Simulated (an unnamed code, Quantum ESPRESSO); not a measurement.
# BeSe (F-43m): converging a phonon run, part 2 of 5

Wanted: convergence of the phonon frequencies of BeSe (F-43m).

Quantum ESPRESSO 7.5; DFT PBE, scalar-relativistic, plane waves, JTH PAW pseudopotentials.

So far. Step 2 (A probe with smearing): A gap of 2.5 eV opens on this mesh, so the crystal is taken as an insulator; the start stands at 5.3 GPa. Step 4 (Ground state): The cell stands at -0.054 GPa, close enough for phonons. The relaxed cell has a = 5.177 Å (conventional setting).

The database entry behind the starting cell differs from later determinations by our own check (about 1.3 % short), so it need not match the best structure at ambient conditions.

**5. Zone-centre response**

At q = 0 one unit cell holds all displacements; symmetry groups them into irreducible representations that are solved one by one. The response to a field gives ε∞ and the Born charges, which polar modes need.

ph.in reads:

```
phonons
 &inputph
    prefix='x',
    outdir='./tmp',
    fildyn='g.dyn',
    tr2_ph=1.0d-18,
    epsil=.true.,
 /
0.000000000 0.000000000 0.000000000
```

On the command line:

```sh
$ OMP_NUM_THREADS=1 mpirun -n 2 ph.x -nk 2 -in ph.in > ph.out
```

Output:

```text
[banners, grids, parts of the stress and lines that vanish by symmetry left out]
[banner, memory and clock lines left out]
Program PHONON v.7.5

     ./tmp/x.save/

     file Be.upf: wavefunction(s)  2P 0P renormalized
     file Se.upf: wavefunction(s)  0S 4P 0P renormalized

     IMPORTANT: XC functional enforced from input :
     Exchange-correlation= PBE
                           (   1   4   3   4   0   0   0)
     Any further DFT definition will be discarded
     Please, verify this is what you really want

     G-vector sticks info

     Check: negative core charge=   -0.000009

     negative rho (up, down):  8.789E-04 0.000E+00
     Reading collected, re-writing distributed wavefunctions in ./tmp/

     Number and degeneracy of irreps per q-point
       N         xq(1)         xq(2)         xq(3)   N irreps
       1   0.000000000   0.000000000   0.000000000       2
        3   3

     Calculation of q =    0.0000000   0.0000000   0.0000000

     phonons

     bravais-lattice index     =            0
     lattice parameter (alat)  =       6.9177  a.u.
     unit-cell volume          =     234.0821 (a.u.)^3
     number of atoms/cell      =            2
     number of atomic types    =            2
     kinetic-energy cut-off    =      50.0000  Ry
     charge density cut-off    =     250.0000  Ry
     convergence threshold     =      1.0E-18
     beta                      =       0.7000
     number of iterations used =            4
     Exchange-correlation= PBE
                           (   1   4   3   4   0   0   0)

     celldm(1)=    6.91769  celldm(2)=    0.00000  celldm(3)=    0.00000
     celldm(4)=    0.00000  celldm(5)=    0.00000  celldm(6)=    0.00000

     crystal axes: (cart. coord. in units of alat)
               a(1) = ( -0.7071  0.0000  0.7071 )
               a(2) = (  0.0000  0.7071  0.7071 )
               a(3) = ( -0.7071  0.7071  0.0000 )

     reciprocal axes: (cart. coord. in units 2 pi/alat)
               b(1) = ( -0.7071 -0.7071  0.7071 )
               b(2) = (  0.7071  0.7071  0.7071 )
               b(3) = ( -0.7071  0.7071 -0.7071 )

     Atoms inside the unit cell:

     Cartesian axes

     site n.  atom      mass           positions (alat units)
        1  Be      9.0122   tau(    1) = (    0.00000    0.00000    0.00000  )
        2  Se     78.9710   tau(    2) = (   -0.35355    0.35355    0.35355  )

     Computing dynamical matrix for
                    q = (   0.0000000   0.0000000   0.0000000 )

     25 Sym.Ops. (with q -> -q+G )

     G cutoff =  303.0417  (  15593 G-vectors)     FFT grid: ( 36, 36, 36)
     G cutoff =  242.4334  (  11191 G-vectors)  smooth grid: ( 32, 32, 32)
     number of k points=    29
                       cart. coord. in units 2pi/alat
        k(    1) = (   0.0000000   0.0000000   0.0000000), wk =   0.0039062
        k(    2) = (  -0.0883883   0.0883883  -0.0883883), wk =   0.0312500
        k(    3) = (  -0.1767767   0.1767767  -0.1767767), wk =   0.0312500
        [... further k-points left out ...]

     PseudoPot. # 1 for Be read from file:
     ./pseudo/Be.upf
     Pseudo is Projector augmented-wave + core cor, Zval =  4.0
     Shape of augmentation charge: SINC**2
     Using radial grid of  888 points,  4 beta functions with:
                l(1) =   0
                l(2) =   0
                l(3) =   1
                l(4) =   1
     Q(r) pseudized with 0 coefficients

     PseudoPot. # 2 for Se read from file:
     ./pseudo/Se.upf
     Pseudo is Projector augmented-wave + core cor, Zval =  6.0
     Shape of augmentation charge: BESSEL
     Using radial grid of 1059 points,  4 beta functions with:
                l(1) =   0
                l(2) =   0
                l(3) =   1
                l(4) =   1
     Q(r) pseudized with 0 coefficients

     Mode symmetry, T_d (-43m)  point group:

     Electric field:
     Dielectric constant
     Born effective charges as d Force / d E

     Atomic displacements:
     There are    2 irreducible representations

     Representation     1      3 modes -  To be done

     Representation     2      3 modes -  To be done

     Alpha used in Ewald sum =   2.6000

     negative rho (up, down):  8.789E-04 0.000E+00

     Electric Fields Calculation

      thresh= 1.000E-02 alpha_mix =  0.700 |ddv_scf|^2 =  2.566E-07

      thresh= 5.065E-05 alpha_mix =  0.700 |ddv_scf|^2 =  1.454E-08

      thresh= 1.206E-05 alpha_mix =  0.700 |ddv_scf|^2 =  7.176E-10

      thresh= 2.679E-06 alpha_mix =  0.700 |ddv_scf|^2 =  3.509E-12

      thresh= 1.873E-07 alpha_mix =  0.700 |ddv_scf|^2 =  1.895E-14

      thresh= 1.376E-08 alpha_mix =  0.700 |ddv_scf|^2 =  5.707E-16

      thresh= 2.389E-09 alpha_mix =  0.700 |ddv_scf|^2 =  7.021E-18

      thresh= 2.650E-10 alpha_mix =  0.700 |ddv_scf|^2 =  1.286E-19

     End of electric fields calculation

          Dielectric constant in cartesian axis

          (       6.102467651       0.000000000      -0.000000000 )
          (      -0.000000000       6.102467651      -0.000000000 )
          (       0.000000000       0.000000000       6.102467651 )

          Effective charges (d Force / dE) in cartesian axis without acoustic sum rule applied (asr)

           atom    1  Be    Mean Z*:        1.56283
      Ex  (        1.56283        0.00000        0.00000 )
      Ey  (       -0.00000        1.56283       -0.00000 )
      Ez  (        0.00000        0.00000        1.56283 )
           atom    2  Se    Mean Z*:       -1.59001
      Ex  (       -1.59001       -0.00000       -0.00000 )
      Ey  (       -0.00000       -1.59001       -0.00000 )
      Ez  (       -0.00000       -0.00000       -1.59001 )

          Effective charges Sum: Mean:       -0.02718
             -0.02718       -0.00000        0.00000
             -0.00000       -0.02718       -0.00000
             -0.00000       -0.00000       -0.02718

          Effective charges (d Force / dE) in cartesian axis with asr applied:
           atom    1  Be    Mean Z*:        1.57642
      E*x (        1.57642        0.00000        0.00000 )
      E*y (        0.00000        1.57642        0.00000 )
      E*z (        0.00000        0.00000        1.57642 )
           atom    2  Se    Mean Z*:       -1.57642
      E*x (       -1.57642       -0.00000       -0.00000 )
      E*y (       -0.00000       -1.57642       -0.00000 )
      E*z (       -0.00000       -0.00000       -1.57642 )

     Representation #   1 modes #   1   2   3

     Self-consistent Calculation

      thresh= 1.000E-02 alpha_mix =  0.700 |ddv_scf|^2 =  9.424E-08

      thresh= 3.070E-05 alpha_mix =  0.700 |ddv_scf|^2 =  4.579E-09

      thresh= 6.767E-06 alpha_mix =  0.700 |ddv_scf|^2 =  3.581E-10

      thresh= 1.892E-06 alpha_mix =  0.700 |ddv_scf|^2 =  3.067E-12

      thresh= 1.751E-07 alpha_mix =  0.700 |ddv_scf|^2 =  1.847E-14

      thresh= 1.359E-08 alpha_mix =  0.700 |ddv_scf|^2 =  4.275E-16

[...]
End of self-consistent calculation

     Convergence has been achieved

     Representation #   2 modes #   4   5   6

     Self-consistent Calculation

[...]
thresh= 4.410E-05 alpha_mix =  0.700 |ddv_scf|^2 =  6.183E-09

      thresh= 7.863E-06 alpha_mix =  0.700 |ddv_scf|^2 =  4.453E-10

      thresh= 2.110E-06 alpha_mix =  0.700 |ddv_scf|^2 =  8.727E-12

      thresh= 2.954E-07 alpha_mix =  0.700 |ddv_scf|^2 =  1.544E-13

      thresh= 3.929E-08 alpha_mix =  0.700 |ddv_scf|^2 =  1.958E-15

      thresh= 4.425E-09 alpha_mix =  0.700 |ddv_scf|^2 =  1.316E-16

      thresh= 1.147E-09 alpha_mix =  0.700 |ddv_scf|^2 =  8.195E-19

     End of self-consistent calculation

     Convergence has been achieved

     Number of q in the star =    1
     List of q in the star:
          1   0.000000000   0.000000000   0.000000000

          Dielectric constant in cartesian axis

          (       6.102467651       0.000000000      -0.000000000 )
          (      -0.000000000       6.102467651      -0.000000000 )
          (       0.000000000       0.000000000       6.102467651 )

          Effective charges (d Force / dE) in cartesian axis without acoustic sum rule applied (asr)

           atom    1  Be    Mean Z*:        1.56283
      Ex  (        1.56283        0.00000        0.00000 )
      Ey  (       -0.00000        1.56283       -0.00000 )
      Ez  (        0.00000        0.00000        1.56283 )
           atom    2  Se    Mean Z*:       -1.59001
      Ex  (       -1.59001       -0.00000       -0.00000 )
      Ey  (       -0.00000       -1.59001       -0.00000 )
      Ez  (       -0.00000       -0.00000       -1.59001 )

          Effective charges Sum: Mean:       -0.02718
             -0.02718       -0.00000        0.00000
             -0.00000       -0.02718       -0.00000
             -0.00000       -0.00000       -0.02718

          Effective charges (d Force / dE) in cartesian axis with asr applied:
           atom    1  Be    Mean Z*:        1.57642
      E*x (        1.57642        0.00000        0.00000 )
      E*y (        0.00000        1.57642        0.00000 )
      E*z (        0.00000        0.00000        1.57642 )
           atom    2  Se    Mean Z*:       -1.57642
      E*x (       -1.57642       -0.00000       -0.00000 )
      E*y (       -0.00000       -1.57642       -0.00000 )
      E*z (       -0.00000       -0.00000       -1.57642 )

     Diagonalizing the dynamical matrix

     q = (    0.000000000   0.000000000   0.000000000 )

 **************************************************************************
     freq (    1) =      -1.364300 [THz] =     -45.508141 [cm-1]
     freq (    2) =      -1.364300 [THz] =     -45.508141 [cm-1]
     freq (    3) =      -1.364300 [THz] =     -45.508141 [cm-1]
     freq (    4) =      14.450567 [THz] =     482.019031 [cm-1]
     freq (    5) =      14.450567 [THz] =     482.019031 [cm-1]
     freq (    6) =      14.450567 [THz] =     482.019031 [cm-1]
 **************************************************************************

     Mode symmetry, T_d (-43m)  point group:

     freq (   1-   3) =        -45.5  [cm-1]   --> T_2  G_15 P_4   I+R
     freq (   4-   6) =        482.0  [cm-1]   --> T_2  G_15 P_4   I+R
```

This step gave:

| Item | Value |
| --- | --- |
| miss of the charge sum rule | 0.02718 e |
| largest acoustic frequency at the zone centre before the sum rule | -45.51 cm⁻¹ |
| highest optical zone-centre mode (no LO-TO term) | 482.0 cm⁻¹ |
| lowest optical zone-centre mode | 482.0 cm⁻¹ |
| mean high-frequency dielectric constant | 6.103 |
| largest Born charge in size (third of the trace) | 1.59 e |

Born charge (rows field, columns displacement), before the sum rule (e), principal values of the symmetric part by kind of site:

```csv
atom,atoms with these values,low,middle,high,mean
Be1,1,1.56,1.56,1.56,1.56
Se2,1,-1.59,-1.59,-1.59,-1.59
```

In full for Se2:

```
-1.59  0.00  0.00
 0.00 -1.59  0.00
 0.00  0.00 -1.59
```

High-frequency dielectric tensor:

```
6.10 0.00 0.00
0.00 6.10 0.00
0.00 0.00 6.10
```

The acoustic modes at Γ come out as far as 45.5 cm⁻¹ from zero, where they should vanish, a sizeable error of basis and grid; the Born charges miss their sum rule by 0.027 e, which is fair.

**6. Modes with the sum rule**

A rigid shift of the crystal must cost nothing, but grids and finite bases break this; the acoustic sum rule is imposed before the matrix is diagonalised again. With Born charges the intensities follow, and the static dielectric tensor.

dynmat.in reads:

```
 &input
    fildyn='g.dyn',
    asr='simple',
    fileig='dynmat.eig',
    lperm=.true.,
 /
```

On the command line:

```sh
$ dynmat.x -in dynmat.in > dynmat.out
```

Output:

```text
[banner, memory and clock lines left out]
Program DYNMAT v.7.5

     Reading Dynamical Matrix from file g.dyn
     ...Force constants read
     ...epsilon and Z* read
     A direction for q was not specified:TO-LO splitting will be absent

     Polarizability (A^3 units)
     multiply by 0.370258 for Clausius-Mossotti correction
        14.084521   -0.000000    0.000000
         0.000000   14.084521    0.000000
        -0.000000   -0.000000   14.084521

     IR activities are in (D/A)^2/amu units

# mode   [cm-1]    [THz]      IR
    1     -0.00   -0.0000    0.0000
    2     -0.00   -0.0000    0.0000
    3      0.00    0.0000    0.0000
    4    496.47   14.8838    7.0878
    5    496.47   14.8838    7.0878
    6    496.47   14.8838    7.0878

Electronic dielectric permittivity tensor (relative, adimensional)
         6.102468   -0.000000    0.000000
         0.000000    6.102468    0.000000
        -0.000000   -0.000000    6.102468

 ... with zone-center polar mode contributions
         7.870575    0.000000    0.000000
         0.000000    7.870575    0.000000
         0.000000    0.000000    7.870575
```

Numbers from this step:

```
highest optical zone-centre mode (no LO-TO term) : 496.5 cm⁻¹
lowest optical zone-centre mode                  : 496.5 cm⁻¹
mean static dielectric constant                  : 7.871
```

Unit eigenvectors of the mass-weighted matrix after the sum rule; no LO-TO term. Modes at Γ, with each element's share of the kinetic energy:

```
mode  frequency (cm⁻¹)  symmetry  Be %  Se %
   1               0.0  acoustic    10    90
   2               0.0  acoustic    10    90
   3               0.0  acoustic    10    90
   4             496.5        T2    90    10
   5             496.5        T2    90    10
   6             496.5        T2    90    10
```

Displacements in mode 4 (496.5 cm⁻¹), the largest set to 1:
```
Be1  0.00  0.00  1.00
Se2  0.00  0.00 -0.11
```

Degenerate modes summed, no LO-TO term. Lines of the infrared spectrum (strongest = 100):

```csv
position (cm⁻¹),lines merged,label,"IR intensity, relative"
496,3,T2,100
```

Static dielectric tensor (ions relaxed, fixed cell):

```
7.87 0.00 0.00
0.00 7.87 0.00
0.00 0.00 7.87
```

The rule also moves an optical mode by 14.5 cm⁻¹.

**7. The LO-TO splitting (1 0 0)**

A longitudinal polar mode sets up a macroscopic field that stiffens it; the term hangs on the direction from which q goes to zero.

dynmat.in reads:

```
 &input
    fildyn='g.dyn',
    asr='simple',
    fileig='dynmat.eig',
    q(1)=1.0,
    q(2)=0.0,
    q(3)=0.0,
 /
```

On the command line:

```sh
$ dynmat.x -in dynmat.in > dynmat.out
```

Output:

```text
[banner, memory and clock lines left out]
Program DYNMAT v.7.5

     Reading Dynamical Matrix from file g.dyn
     ...Force constants read
     ...epsilon and Z* read

     Polarizability (A^3 units)
     multiply by 0.370258 for Clausius-Mossotti correction
        14.084521   -0.000000    0.000000
         0.000000   14.084521    0.000000
        -0.000000   -0.000000   14.084521

     IR activities are in (D/A)^2/amu units

# mode   [cm-1]    [THz]      IR
    1     -0.00   -0.0000    0.0000
    2     -0.00   -0.0000    0.0000
    3      0.00    0.0000    0.0000
    4    496.47   14.8838    7.0878
    5    496.47   14.8838    7.0878
    6    563.82   16.9030    7.0878
```

This step gave:

* highest mode moved by the LO-TO term: 563.8 cm⁻¹

Zone-centre frequencies as printed; negative means imaginary. Modes:

```csv
mode,frequency (cm⁻¹)
1,0
2,0
3,0
4,496.5
5,496.5
6,563.8
```

The field moves one mode, from 496 to 564 cm⁻¹; the others stay.

**8. Self-consistent run for the response, k mesh 2×2×2**

The response is a sum over the zone, so the k mesh is scanned at a fixed cell.

scf.in reads:

```
 &control
    calculation='scf',
    prefix='x',
    outdir='./tmp',
    pseudo_dir='./pseudo',
    tprnfor=.true.,
    tstress=.true.,
 /
 &system
    ibrav=0,
    nat=2,
    ntyp=2,
    ecutwfc=50.0,
    ecutrho=250.0,
    occupations='fixed',
    nbnd=7,
 /
 &electrons
    conv_thr=1.0d-12,
    mixing_beta=0.7,
    electron_maxstep=100,
 /
ATOMIC_SPECIES
 Be      9.0122  Be.upf
 Se     78.9710  Se.upf
CELL_PARAMETERS angstrom
    -2.588494363    0.000000000    2.588494363
     0.000000000    2.588494363    2.588494363
    -2.588494363    2.588494363    0.000000000
ATOMIC_POSITIONS crystal
 Be     0.000000000   0.000000000   0.000000000
 Se     0.250000000   0.250000000   0.250000000
K_POINTS automatic
 2 2 2 0 0 0
```

On the command line:

```sh
$ OMP_NUM_THREADS=1 mpirun -n 2 pw.x -nk 2 -in scf.in > scf.out
```

Output:

```text
[banners, grids, parts of the stress and lines that vanish by symmetry left out]
[banner, memory and clock lines left out]
Program PWSCF v.7.5

[...]
kinetic-energy cutoff     =      50.0000  Ry
     charge density cutoff     =     250.0000  Ry
     scf convergence threshold =      1.0E-12
[...]
Exchange-correlation= SLA PW PBX PBC
                           (   1   4   3   4   0   0   0)
[...]
24 Sym. Ops. (no inversion) found
[...]
number of k points=     3
[...]
End of self-consistent calculation
[...]
highest occupied, lowest unoccupied level (ev):     5.6565    8.1589
!    total energy              =    -218.86284094 Ry
[...]
convergence has been achieved in  11 iterations
[...]
atom    1 type  1   force =     0.00000000    0.00000000   -0.00000000
     atom    2 type  2   force =    -0.00000000   -0.00000000    0.00000000
     Total force =     0.000000     Total SCF correction =     0.000000
[...]
total   stress  (Ry/bohr**3)                   (kbar)     P=       93.13
[...]
XML data file, charge density, pseudopotentials, collected wavefunctions
```

**9. Linear response at Γ, k mesh 2×2×2**

It starts from a fresh copy of the ground state of step 8.

ph.in: that of step 5 with these lines changed.

```diff
@@ -4,3 +4,3 @@
     outdir='./tmp',
-    fildyn='g.dyn',
+    fildyn='s.dyn',
     tr2_ph=1.0d-18,
```

On the command line:

```sh
$ OMP_NUM_THREADS=1 mpirun -n 2 ph.x -nk 2 -in ph.in > ph.out
```

Output:

```text
[banners, grids, parts of the stress and lines that vanish by symmetry left out]
[banner, memory and clock lines left out]
Program PHONON v.7.5

[...]
Exchange-correlation= PBE
                           (   1   4   3   4   0   0   0)
[...]
kinetic-energy cut-off    =      50.0000  Ry
     charge density cut-off    =     250.0000  Ry
     convergence threshold     =      1.0E-18
[...]
Exchange-correlation= PBE
                           (   1   4   3   4   0   0   0)
[...]
q = (   0.0000000   0.0000000   0.0000000 )
     25 Sym.Ops. (with q -> -q+G )
     G cutoff =  303.0417  (  15593 G-vectors)     FFT grid: ( 36, 36, 36)
     G cutoff =  242.4334  (  11191 G-vectors)  smooth grid: ( 32, 32, 32)
     number of k points=     3
[...]
Mode symmetry, T_d (-43m)  point group:
[...]
Dielectric constant
[...]
End of electric fields calculation
          Dielectric constant in cartesian axis
[...]
Ey  (        0.00000        1.42304       -0.00000 )
      Ez  (        0.00000       -0.00000        1.42304 )
           atom    2  Se    Mean Z*:       -6.20534
      Ex  (       -6.20534       -0.00000       -0.00000 )
      Ey  (       -0.00000       -6.20534       -0.00000 )
      Ez  (       -0.00000       -0.00000       -6.20534 )
          Effective charges Sum: Mean:       -4.78231
[...]
Effective charges (d Force / dE) in cartesian axis with asr applied:
           atom    1  Be    Mean Z*:        3.81419
[...]
atom    2  Se    Mean Z*:       -3.81419
[...]
q = (    0.000000000   0.000000000   0.000000000 )
[...]
freq (    1) =      -1.632752 [THz] =     -54.462758 [cm-1]
     freq (    2) =      -1.632752 [THz] =     -54.462758 [cm-1]
     freq (    3) =      -1.632752 [THz] =     -54.462758 [cm-1]
     freq (    4) =      14.374874 [THz] =     479.494184 [cm-1]
     freq (    5) =      14.374874 [THz] =     479.494184 [cm-1]
     freq (    6) =      14.374874 [THz] =     479.494184 [cm-1]
[...]
Mode symmetry, T_d (-43m)  point group:
     freq (   1-   3) =        -54.5  [cm-1]   --> T_2  G_15 P_4   I+R
     freq (   4-   6) =        479.5  [cm-1]   --> T_2  G_15 P_4   I+R
```

**10. Self-consistent run for the response, k mesh 3×3×3**

scf.in: that of step 8 with these lines changed.

```diff
@@ -33,2 +33,2 @@
 K_POINTS automatic
- 2 2 2 0 0 0
+ 3 3 3 0 0 0
```

On the command line:

```sh
$ OMP_NUM_THREADS=1 mpirun -n 2 pw.x -nk 2 -in scf.in > scf.out
```

Output:

```text
[banners, grids, parts of the stress and lines that vanish by symmetry left out]
[banner, memory and clock lines left out]
Program PWSCF v.7.5

[...]
kinetic-energy cutoff     =      50.0000  Ry
     charge density cutoff     =     250.0000  Ry
     scf convergence threshold =      1.0E-12
[...]
Exchange-correlation= SLA PW PBX PBC
                           (   1   4   3   4   0   0   0)
[...]
24 Sym. Ops. (no inversion) found
[...]
number of k points=     4
[...]
End of self-consistent calculation
[...]
highest occupied, lowest unoccupied level (ev):     5.4291    8.6374
!    total energy              =    -218.96168615 Ry
[...]
convergence has been achieved in  11 iterations
[...]
atom    1 type  1   force =    -0.00000000   -0.00000000    0.00000000
     atom    2 type  2   force =     0.00000000    0.00000000   -0.00000000
     Total force =     0.000000     Total SCF correction =     0.000000
[...]
total   stress  (Ry/bohr**3)                   (kbar)     P=       18.52
[...]
XML data file, charge density, pseudopotentials, collected wavefunctions
```

(Part 2 of 5 ends here.)

[Host names and launcher messages were left out of these logs when they were recorded.]

[Logs are printed without paths, hosts, clocks, repeated set-up lines and the standing remarks that a program may print on its own settings, such as how far it seeks lower states.]

[Hosts, paths, dates, database ids (printed as entryN), source tags and the programs' standing remarks are cut or masked in the printed files.]
